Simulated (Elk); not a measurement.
# Which kernel shows the exciton? All-electron spectra of PbF2 (Fluorocronite)

Aim: the absorption spectrum of PbF2 (Fluorocronite) from independent particles, RPA, two TDDFT kernels and the Bethe-Salpeter equation.

Method: PBE with a scissors shift, linear response and BSE, all-electron APW+lo, in Elk 11.2.3 (patched build).

The database entry behind the starting cell differs from later determinations by our own check (0.1 to 0.3 % short, probably kX units), so it need not match the best structure at ambient conditions.

**1. The starting structure**

The structure is cubic, space group Fm-3m (No. 225). Conventional cell: a = 5.927 Å, b = 5.927 Å, c = 5.927 Å, α = 90.00°, β = 90.00°, γ = 90.00°. Nearest to Pb lie 8 F at 2.57 Å. Nearest to F lie 4 Pb at 2.57 Å. Farther neighbours and most contacts between anions are not listed.

The cell and positions come from the Crystallography Open Database and are kept as given unless a step says otherwise. This is not the form that PbF2 usually takes at ambient conditions. Spin-orbit coupling is left out unless a step names it.

**2. Ground state**

Input file elk.in:

```
tasks
  0

xctype
  20

rgkmax
  8.5

gmaxvr
  18.0

lmaxapw
  10

lmaxo
  8

nxlo
  2

lorbcnd
  .true.

autolinengy
  .true.

tshift
  .false.

ngridk
  6 6 6

swidth
  0.0005

maxscl
  80

sppath
  './'

avec
  -0.0000000000 5.6005057265 5.6005057265
  5.6005057265 0.0000000000 5.6005057265
  5.6005057265 5.6005057265 -0.0000000000

atoms
  2
  'Pb.in'
  1
  0.0000000000 0.0000000000 0.0000000000
  'F.in'
  2
  0.2500000000 0.2500000000 0.2500000000
  0.7500000000 0.7500000000 0.7500000000
```

Command:

```sh
> OMP_NUM_THREADS=4 elk > log
```

Numbers of over 12 decimals in the logs are rounded to 6 here.

Output:

```text
┌─────────────────────────┐
│ Elk code version 11.2.3 │
└─────────────────────────┘

All units are atomic (Hartree, Bohr, etc.)

┌─────────────────────────────────────────────────┐
│ Ground-state run starting from atomic densities │
└─────────────────────────────────────────────────┘

Lattice vectors :
  -0.000000000       5.600505726       5.600505726
   5.600505726       0.000000000       5.600505726
   5.600505726       5.600505726      -0.000000000

Reciprocal lattice vectors :
 -0.5609480299      0.5609480299      0.5609480299
  0.5609480299     -0.5609480299      0.5609480299
  0.5609480299      0.5609480299     -0.5609480299

Unit cell volume      :    351.3271661
Brillouin zone volume :   0.7060376691

Muffin-tin inner radius fraction :   0.1000000000E-01

Nuclei treated as point charges

Species : 1 (Pb)
 parameters loaded from : Pb.in
 name : lead
 nuclear charge    :   -82.00000000
 electronic charge :    82.00000000
 atomic mass :    377702.4943
 muffin-tin radius :    2.800000000
 number of radial points in muffin-tin :   1393
 inner part over the whole radius :   0.9993555083E-02
 number on inner part of muffin-tin    :   1001
 approximate nuclear radius :   0.1047603524E-03
 number of mesh points to nuclear radius :    525
 atomic positions (lattice), magnetic fields (Cartesian) :
  1 :   0.00000000  0.00000000  0.00000000    0.00000000  0.00000000  0.00000000

Species : 2 (F)
 parameters loaded from : F.in
 name : fluorine
 nuclear charge    :   -9.000000000
 electronic charge :    9.000000000
 atomic mass :    34631.97045
 muffin-tin radius :    2.000000000
 number of radial points in muffin-tin :    593
 inner part over the whole radius :   0.9949055222E-02
 number on inner part of muffin-tin    :    410
 approximate nuclear radius :   0.5278478738E-04
 number of mesh points to nuclear radius :    175
 atomic positions (lattice), magnetic fields (Cartesian) :
  1 :   0.25000000  0.25000000  0.25000000    0.00000000  0.00000000  0.00000000
  2 :  -0.25000000 -0.25000000 -0.25000000    0.00000000  0.00000000  0.00000000

Total number of atoms per unit cell :    3
Total muffin-tin volume :    158.9729659
 ratio of muffin-tin to unit cell volume :   0.4524926655

Spin treatment :
 spin-unpolarised

Number of Bravais lattice symmetries :   48
Number of crystal symmetries         :   48
Crystal has inversion symmetry
Real symmetric eigensolver will be used

k-point grid :      6     6     6
k-point offset :    0.000000000       0.000000000       0.000000000
k-point set is reduced with full crystal symmetry group
Total number of k-points :       16

Muffin-tin radius times maximum |G+k| :    8.500000000
 using average radius
Maximum |G+k| for APW functions       :    3.750000000
Maximum (1/2)|G+k|²                   :    7.031250000
Maximum |G| for potential and density :    18.00000000
[...]
Coulomb                     :     -45290.053871936
 Coulomb potential           :     -37089.370731501
 nuclear-nuclear             :     -1522.8630064478
 electron-nuclear            :     -50469.443307843
 Hartree                     :      6702.2524423542
 Madelung                    :     -26745.368506186
 xc potential                :     -546.62694245313
 exchange                    :     -405.96341686376
 correlation                 :     -5.660982
 electron entropic           :    -0.10961541733250E-11
 total energy                :     -21128.800745983

Difference between fixed linearisation and Fermi energies (dlefe) :  -0.1529809225

Density of states at Fermi energy :   0.1998829772E-06
 (states/Hartree/unit cell)

Estimated indirect band gap :   0.1935821584
 from k-point 16 to k-point 13
Estimated direct band gap   :   0.1948652521
 at k-point 13

Charges :
 core                        :    72.00000000
 valence                     :    28.00000000
 interstitial                :    1.710009575
 muffin-tins (core leakage)
  species : 1 (Pb)
   atom 1                    :    79.78271403     (  0.1216121492E-02)
  species : 2 (F)
   atom 1                    :    9.253638196     ( -0.2954247509E-06)
   atom 2                    :    9.253638196     ( -0.2954247509E-06)
 total in muffin-tins        :    98.28999042
 total calculated charge     :    99.99924190
 total charge                :    100.0000000
 error                       :   0.7580981142E-03

[... loops left out ...]

┌──────────────────┐
│ Loop number : 17 │
└──────────────────┘

Energies :
 Fermi                       :     0.55775786910280E-01
 sum of occupied eigenvalues :     -13051.086818079
 electron kinetic            :      24569.983708838
 core electron kinetic       :      24389.317516719
 Coulomb                     :     -45287.376472269
 Coulomb potential           :     -37083.376897947
 nuclear-nuclear             :     -1522.8630064478
 electron-nuclear            :     -50469.596573809
 Hartree                     :      6705.0831079879
 Madelung                    :     -26745.688023295
 xc potential                :     -537.69362897065
 exchange                    :     -405.49492530512
 correlation                 :     -5.661267
 electron entropic           :    -0.11632629396886E-11
 total energy                :     -21128.548955440

Difference between fixed linearisation and Fermi energies (dlefe) :  -0.1075312255

Density of states at Fermi energy :   0.1998886432E-06
 (states/Hartree/unit cell)

Estimated indirect band gap :   0.1632329433
 from k-point 15 to k-point 13
Estimated direct band gap   :   0.1677101413
 at k-point 13

Charges :
 core                        :    72.00000000
 valence                     :    28.00000000
 interstitial                :    1.952084308
 muffin-tins (core leakage)
  species : 1 (Pb)
   atom 1                    :    80.05048703     (  0.1159325102E-02)
  species : 2 (F)
   atom 1                    :    8.998714331     ( -0.2954233134E-06)
   atom 2                    :    8.998714331     ( -0.2954233134E-06)
 total in muffin-tins        :    98.04791569
 total calculated charge     :    99.99931488
 total charge                :    100.0000000
 error                       :   0.6851216622E-03

┌──────────────────────────────┐
│ Self-consistent loop stopped │
└──────────────────────────────┘

Warning : core states of species 1 leak from the muffin-tin :   0.1159325102E-02

Wrote STATE.OUT
```

Run time: 19 s. Hardware: 4 threads of Arm Neoverse V1, shared host; peak memory 0.22 GiB.

Gap 4.44 eV, least direct gap 4.56 eV on this mesh.

**3. TB09 potential**

The TB09 potential is fitted to give wider gaps than a GGA at the cost of a density functional; the difference of the two least direct gaps sets the scissors shift.

Changes to elk.in since step 2:

```diff
@@ -4,3 +4,3 @@
 xctype
-  20
+  100 208 12
 
@@ -18,9 +18,3 @@
 
-nxlo
-  2
-
 lorbcnd
-  .true.
-
-autolinengy
   .true.
@@ -37,3 +31,12 @@
 maxscl
-  80
+  35
+
+mixtype
+  3
+
+epspot
+  1.e-5
+
+epsengy
+  1.0
```

Command:

```sh
> OMP_NUM_THREADS=4 elk > log
```

Output:

```text
┌─────────────────────────┐
│ Elk code version 11.2.3 │
└─────────────────────────┘

All units are atomic (Hartree, Bohr, etc.)

┌─────────────────────────────────────────────────┐
│ Ground-state run starting from atomic densities │
└─────────────────────────────────────────────────┘

Lattice vectors :
  -0.000000000       5.600505726       5.600505726
   5.600505726       0.000000000       5.600505726
   5.600505726       5.600505726      -0.000000000

Reciprocal lattice vectors :
 -0.5609480299      0.5609480299      0.5609480299
[...]
atom 1                    :    79.97876244     (  0.1037339584E-02)
  species : 2 (F)
   atom 1                    :    9.194215903     ( -0.2954292029E-06)
   atom 2                    :    9.194215903     ( -0.2954292029E-06)
 total in muffin-tins        :    98.36719425
 total calculated charge     :    99.99951569
 total charge                :    100.0000000
 error                       :   0.4843068406E-03

Tran-Blaha '09 constant c :    1.464591628

┌──────────────────────────────┐
│ Self-consistent loop stopped │
└──────────────────────────────┘

Warning : core states of species 1 leak from the muffin-tin :   0.1037339584E-02

Wrote STATE.OUT
[key lines of the parts left out:]
total energy                :     -20716.528797279
```

Elapsed: 78 s, on 4 threads; peak memory 0.28 GiB.

Gap 5.90 eV, least direct gap 5.95 eV on this mesh. The potential's own target was not met, but the gap had settled. The shift taken is 1.388 eV.

**4. Shifted mesh for spectra**

Spectra converge faster on a mesh shifted off the symmetry points, so the states are solved again there.

Changes to elk.in since step 3:

```diff
@@ -4,3 +4,3 @@
 xctype
-  100 208 12
+  20
 
@@ -18,3 +18,9 @@
 
+nxlo
+  2
+
 lorbcnd
+  .true.
+
+autolinengy
   .true.
@@ -25,3 +31,3 @@
 ngridk
-  6 6 6
+  4 4 4
 
@@ -31,12 +37,9 @@
 maxscl
-  35
+  80
 
-mixtype
-  3
+vkloff
+  0.05 0.15 0.25
 
-epspot
-  1.e-5
-
-epsengy
-  1.0
+nempty
+  10
```

Command:

```sh
> OMP_NUM_THREADS=4 elk > log
```

Output:

```text
┌─────────────────────────┐
│ Elk code version 11.2.3 │
└─────────────────────────┘

All units are atomic (Hartree, Bohr, etc.)

┌─────────────────────────────────────────────────┐
│ Ground-state run starting from atomic densities │
└─────────────────────────────────────────────────┘

Lattice vectors :
  -0.000000000       5.600505726       5.600505726
   5.600505726       0.000000000       5.600505726
   5.600505726       5.600505726      -0.000000000

Reciprocal lattice vectors :
 -0.5609480299      0.5609480299      0.5609480299
[...]
muffin-tins (core leakage)
  species : 1 (Pb)
   atom 1                    :    80.05048453     (  0.1159311965E-02)
  species : 2 (F)
   atom 1                    :    8.998718604     ( -0.2954230909E-06)
   atom 2                    :    8.998718604     ( -0.2954230909E-06)
 total in muffin-tins        :    98.04792174
 total calculated charge     :    99.99932341
 total charge                :    100.0000000
 error                       :   0.6765930472E-03

┌──────────────────────────────┐
│ Self-consistent loop stopped │
└──────────────────────────────┘

Warning : core states of species 1 leak from the muffin-tin :   0.1159311965E-02

Wrote STATE.OUT
[key lines of the parts left out:]
total energy                :     -21128.548947210
```

It took 53 s on 4 threads; peak memory 0.24 GiB; 3.1 min of CPU time.

Gap 4.45 eV, least direct gap 4.62 eV on this mesh.

**5. Independent particles**

The simplest spectrum: a sum over transitions, no local fields.

Changes to elk.in since step 4:

```diff
@@ -1,3 +1,4 @@
 tasks
-  0
+  120
+  121
 
@@ -33,8 +34,2 @@
 
-swidth
-  0.0005
-
-maxscl
-  80
-
 vkloff
@@ -44,2 +39,20 @@
   10
+
+swidth
+  0.00551
+
+scissor
+  0.05102
+
+gmaxrf
+  2.5
+
+wplot
+  299 100 0
+  0.0 0.5495
+
+optcomp
+  1 1
+  2 2
+  3 3
```

Command:

```sh
> OMP_NUM_THREADS=4 elk > log
```

Output:

```text
┌─────────────────────────────────┐
│ Elk code version 11.2.3 started │
└─────────────────────────────────┘

Info(readinput): the functional depends on the density's gradient
 muffin-tin radial points multiplied by    2.00000
 (not where nrmtscf is given)

┌────────────────────┐
│ Current task : 120 │
└────────────────────┘

Info(genpmat): 1 of 64 k-points
Info(genpmat): 4 of 64 k-points
[... further progress lines ...]

Info(writepmat):
 momentum matrix elements written to file PMAT.OUT

┌────────────────────┐
│ Current task : 121 │
└────────────────────┘
Info(dielectric): 1 of 64 k-points
Info(dielectric): 3 of 64 k-points
[... further progress lines ...]

Info(dielectric):
 dielectric tensor written to EPSILON_ij.OUT
 optical conductivity written to SIGMA_ij.OUT
 for components
  i = 1, j = 1
  i = 2, j = 2
  i = 3, j = 3

┌──────────────────┐
│ Elk code stopped │
└──────────────────┘
```

The job ended after 3.2 s (4 threads; peak memory 0.16 GiB).

ε(0) = 3.27, tallest peak 5.81 at 8.50 eV.

**6. RPA with local fields**

Local fields come in through the Hartree kernel.

Changes to elk.in since step 5:

```diff
@@ -1,4 +1,3 @@
 tasks
-  120
-  121
+  320
 
@@ -47,3 +46,3 @@
 gmaxrf
-  2.5
+  1.5
 
@@ -57,2 +56,5 @@
   3 3
+
+fxctype
+  1
```

Command:

```sh
> OMP_NUM_THREADS=4 elk > log
```

Output:

```text
┌─────────────────────────────────┐
│ Elk code version 11.2.3 started │
└─────────────────────────────────┘

Info(readinput): the functional depends on the density's gradient
 muffin-tin radial points multiplied by    2.00000
 (not where nrmtscf is given)

┌────────────────────┐
│ Current task : 320 │
└────────────────────┘
Info(tddftlr): 1 of 64 k-points
Info(tddftlr): 2 of 64 k-points
[... further progress lines ...]

Info(tddftlr):
 Dielectric tensor written to EPSILON_TDDFT_ij.OUT
 Inverse written to EPSINV_TDDFT_ij.OUT
 Macroscopic part written to EPSM_TDDFT_ij.OUT
 for components
  i = 1, j = 1
  i = 2, j = 2
  i = 3, j = 3

 Faraday angle parameters Δδ and Δβ written to FARADAY.OUT
 MOKE Kerr angle written to KERR_TDDFT.OUT
 Magnetic linear dichroism (MLD) spectrum written to MLD.OUT

 Note that the q-vector is zero and therefore the head of the
 tensor is a 3 × 3 matrix and the wings are 3 × ngrf matrices

┌──────────────────┐
│ Elk code stopped │
└──────────────────┘
```

Run time: 9.7 s. Hardware: 4 threads; peak memory 0.18 GiB.

ε(0) = 2.97, tallest peak 5.57 at 9.45 eV.

**7. Bootstrap kernel**

The bootstrap kernel is long-ranged and tied to the screening, and can bind an exciton.

Changes to elk.in since step 6:

```diff
@@ -58,3 +58,3 @@
 fxctype
-  1
+  210
```

Command:

```sh
> OMP_NUM_THREADS=4 elk > log
```

Output:

```text
┌─────────────────────────────────┐
│ Elk code version 11.2.3 started │
└─────────────────────────────────┘

Info(readinput): the functional depends on the density's gradient
 muffin-tin radial points multiplied by    2.00000
 (not where nrmtscf is given)

┌────────────────────┐
│ Current task : 320 │
└────────────────────┘
Info(tddftlr): 1 of 64 k-points
Info(tddftlr): 2 of 64 k-points
[... further progress lines ...]
Info(tddftlr): done 10 bootstrap iterations
 head of matrix v⁻¹⸍² f_xc v⁻¹⸍² :   0.2368391631
  multiplied by -4π gives α :   -2.976208700

Info(tddftlr):
 Dielectric tensor written to EPSILON_TDDFT_ij.OUT
 Inverse written to EPSINV_TDDFT_ij.OUT
 Macroscopic part written to EPSM_TDDFT_ij.OUT
 for components
  i = 1, j = 1
  i = 2, j = 2
  i = 3, j = 3

 Faraday angle parameters Δδ and Δβ written to FARADAY.OUT
 MOKE Kerr angle written to KERR_TDDFT.OUT
 Magnetic linear dichroism (MLD) spectrum written to MLD.OUT

 Note that the q-vector is zero and therefore the head of the
 tensor is a 3 × 3 matrix and the wings are 3 × ngrf matrices

┌──────────────────┐
│ Elk code stopped │
└──────────────────┘
```

Wall time 9.5 s (4 threads); peak memory 0.18 GiB; 36 s of CPU time.

ε(0) = 3.51, tallest peak 8.50 at 6.65 eV.

**8. Adiabatic LDA kernel**

A local kernel lacks the 1/q² term that binds excitons in a solid.

Changes to elk.in since step 7:

```diff
@@ -58,3 +58,3 @@
 fxctype
-  210
+  3
```

Command:

```sh
> OMP_NUM_THREADS=4 elk > log
```

Output:

```text
┌─────────────────────────────────┐
│ Elk code version 11.2.3 started │
└─────────────────────────────────┘

Info(readinput): the functional depends on the density's gradient
 muffin-tin radial points multiplied by    2.00000
 (not where nrmtscf is given)

┌────────────────────┐
│ Current task : 320 │
└────────────────────┘
Info(tddftlr): 1 of 64 k-points
Info(tddftlr): 2 of 64 k-points
[... further progress lines ...]

Info(tddftlr):
 Dielectric tensor written to EPSILON_TDDFT_ij.OUT
 Inverse written to EPSINV_TDDFT_ij.OUT
 Macroscopic part written to EPSM_TDDFT_ij.OUT
 for components
  i = 1, j = 1
  i = 2, j = 2
  i = 3, j = 3

 Faraday angle parameters Δδ and Δβ written to FARADAY.OUT
 MOKE Kerr angle written to KERR_TDDFT.OUT
 Magnetic linear dichroism (MLD) spectrum written to MLD.OUT

 Note that the q-vector is zero and therefore the head of the
 tensor is a 3 × 3 matrix and the wings are 3 × ngrf matrices

┌──────────────────┐
│ Elk code stopped │
└──────────────────┘
```

Wall time 12 s (4 threads); peak memory 0.18 GiB; 37 s of CPU time.

ε(0) = 3.11, tallest peak 5.93 at 9.40 eV.

**9. Inverse dielectric matrix**

The static inverse dielectric matrix screens the electron-hole attraction in the next steps.

Changes to elk.in since step 8:

```diff
@@ -1,3 +1,3 @@
 tasks
-  320
+  180
 
@@ -46,3 +46,3 @@
 gmaxrf
-  1.5
+  2.5
 
@@ -56,5 +56,2 @@
   3 3
-
-fxctype
-  3
```

Command:

```sh
> OMP_NUM_THREADS=4 elk > log
```

Output:

```text
┌─────────────────────────────────┐
│ Elk code version 11.2.3 started │
└─────────────────────────────────┘

Info(readinput): the functional depends on the density's gradient
 muffin-tin radial points multiplied by    2.00000
 (not where nrmtscf is given)

┌────────────────────┐
│ Current task : 180 │
└────────────────────┘

Info(epsinv): 1 of 8 q-points
Info(epsinv): 2 of 8 q-points
[... further progress lines ...]

Info(writeepsinv):
 inverse RPA dielectric function, ϵ⁻¹(G,G',q,w), written to EPSINV.OUT

┌──────────────────┐
│ Elk code stopped │
└──────────────────┘
```

Elapsed: 2.6 min, on 4 threads; peak memory 0.18 GiB; 10 min of CPU time.

**10. BSE**

Light makes an electron and a hole together. The Bethe-Salpeter equation adds their screened attraction and their exchange, in a window of bands around the gap.

Changes to elk.in since step 9:

```diff
@@ -1,3 +1,5 @@
 tasks
-  180
+  185
+  186
+  187
 
@@ -57,2 +59,8 @@
 
+nvbse
+  4
+
+ncbse
+  4
+
 sppath
```

Command:

```sh
> OMP_NUM_THREADS=4 elk > log
```

Output:

```text
┌─────────────────────────────────┐
│ Elk code version 11.2.3 started │
└─────────────────────────────────┘

Info(readinput): the functional depends on the density's gradient
 muffin-tin radial points multiplied by    2.00000
 (not where nrmtscf is given)

┌────────────────────┐
│ Current task : 185 │
└────────────────────┘

Info(writehmlbse): setting up BSE Hamiltonian matrix
Info(hmlxbse): 1 of 64 k-points
Info(hmlxbse): 2 of 64 k-points
[... further progress lines ...]

Info(writehmlbse): BSE Hamiltonian matrix written to HMLBSE.OUT

┌────────────────────┐
│ Current task : 186 │
└────────────────────┘
Info(writeevbse): diagonalising the BSE Hamiltonian matrix

Info(writeevbse):
 BSE eigenvectors and eigenvalues written to EVBSE.OUT
 BSE eigenvalues written to EIGVAL_BSE.OUT

┌────────────────────┐
│ Current task : 187 │
└────────────────────┘

Info(dielectric_bse):
 dielectric tensor written to EPSILON_BSE_ij.OUT
 for components
  i = 1, j = 1
  i = 2, j = 2
  i = 3, j = 3

┌──────────────────┐
│ Elk code stopped │
└──────────────────┘
```

Elapsed: 90 s, on 4 threads; peak memory 0.21 GiB.

ε(0) = 2.96, tallest peak 10.8 at 5.45 eV; lowest state 5.115 eV.

The ε₂, BSE has structure finer than the step of the table below, so its rows give means over 0.5 eV, whole bins alone (the curve runs from 0 to 14.9 eV). Peaks (eV: height): 5.45: 10.8, 6.45: 4.73, 7.35: 4.28.

Broadening 0.15 eV; scissors 1.39 eV from TB09; shifted mesh; transition window only; mean of xx, yy and zz. Limits: finite bands, cutoff and mesh; coarse k mesh; exciton not shown settled in the k mesh. The ε₂, BSE by photon energy; means over each step:

| photon energy (eV) | ε₂, BSE |
| --- | --- |
| 0.5 | 0.00801 |
| 1.0 | 0.0168 |
| 1.5 | 0.0273 |
| 2.0 | 0.0410 |
| 2.5 | 0.0607 |
| 3.0 | 0.0921 |
| 3.5 | 0.150 |
| 4.0 | 0.281 |
| 4.5 | 0.772 |
| 5.0 | 5.26 |
| 5.5 | 7.65 |
| 6.0 | 3.44 |
| 6.5 | 3.94 |
| 7.0 | 3.60 |
| 7.5 | 3.68 |
| 8.0 | 2.13 |
| 8.5 | 1.52 |
| 9.0 | 1.53 |
| 9.5 | 1.35 |
| 10.0 | 0.859 |
| 10.5 | 0.866 |
| 11.0 | 0.456 |
| 11.5 | 0.265 |
| 12.0 | 0.199 |
| 12.5 | 0.253 |
| 13.0 | 0.302 |
| 13.5 | 0.295 |
| 14.0 | 0.134 |
| 14.5 | 0.0952 |

(Continued in part 2 of 2.)

[Paths, hosts, dates, memory and timing lines, banners, echoed tables and standing remarks are left out of the program output.]

[Logs are printed without paths, hosts, clocks, repeated set-up lines and the standing remarks that a program may print on its own settings, such as how far it seeks lower states.]

[Runs of the session that timed out or met a known fault of the program may be left out.]

[Hosts, paths, dates, database ids (printed as entryN), source tags and the programs' standing remarks are cut or masked in the printed files.]
